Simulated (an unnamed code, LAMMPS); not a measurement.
**What do other settings change for glassy 67P2O5-33BaO (mol %) (128 atoms)?**

Density of this cell: 3.02 g/cm³. The cell holds 128 atoms: 32 P, 8 Ba and 88 O. Cell: a = 12.435 Å, b = 12.435 Å, c = 12.435 Å, α = 90.0°, β = 90.0°, γ = 90.0°. 128 atoms (32 P, 8 Ba, 88 O) placed at random at 3.04 g/cm³, melted at 4000 K for 10 ps at fixed volume with the Morse and Coulomb pair potential with partial charges (Pedone, Malavasi, Menziani, Cormack and Segre, J. Phys. Chem. B 110, 11780 (2006)). Quenched from 4000 K to 300 K at 200 K/ps and fixed volume, held 10 ps at zero pressure, then minimised at fixed cell.

Geometry: as in the input.

Reference run: Kohn-Sham DFT, PBE, PAW (set soft_2), plane waves (unnamed code), cutoff 420 eV, Γ point, fixed occupations.

| Property | Result |
| --- | --- |
| r.m.s. force component | 1.347 eV/Å |
| pressure | 1.441 GPa |
| gap (highest filled to lowest empty level) | 1.341 eV |
| SCF cycles | 11 |
| time | 32 s on 8 threads of Arm Neoverse V2, shared host |

Q: Estimate how much each variant changes the results, and its time and memory.
- own harder PAW set (930 eV)
- functional BLYP
- k-mesh 2×2×2

Each row is set against the plane-wave reference (Kohn-Sham DFT, PBE, PAW (set soft_2), plane waves; r.m.s. force component 1.35 eV/Å). Energies are set beside the reference only for runs with its functional, potentials and electron count. Times are for 8 threads of Arm Neoverse V2, shared host. The reference's time includes grids, which some other runs skip.

```tsv
run	Δ force, r.m.s. (meV/Å)	share of r.m.s. force (%)	Δ energy (meV/atom)	Δ pressure (GPa)	Δ gap (eV)	cycles	time	host memory (GiB)
reference	-	-	-	-	-	11	32 s	2.9
own harder PAW set (930 eV)	7.43	0.552	-	-0.0216	-0.0104	13	80 s	8.7
functional BLYP	40.6	3.01	-	1.51	0.044	11	27 s	2.9
k-mesh 2×2×2	2.07	0.153	-0.334	0.0057	0.0013	11	4.4 min	12
```

Among the changes of functional, dispersion, potentials or spin set against this reference, functional BLYP moves the forces most, by 41 meV/Å r.m.s. (3.0 %). The setting k-mesh 2×2×2 changes forces by 2.1 meV/Å r.m.s. 

[Logs are printed without paths, hosts, clocks, repeated set-up lines and the standing remarks that a program may print on its own settings, such as how far it seeks lower states.]

[Hosts, paths, dates, database ids (printed as entryN), source tags and the programs' standing remarks are cut or masked in the printed files.]
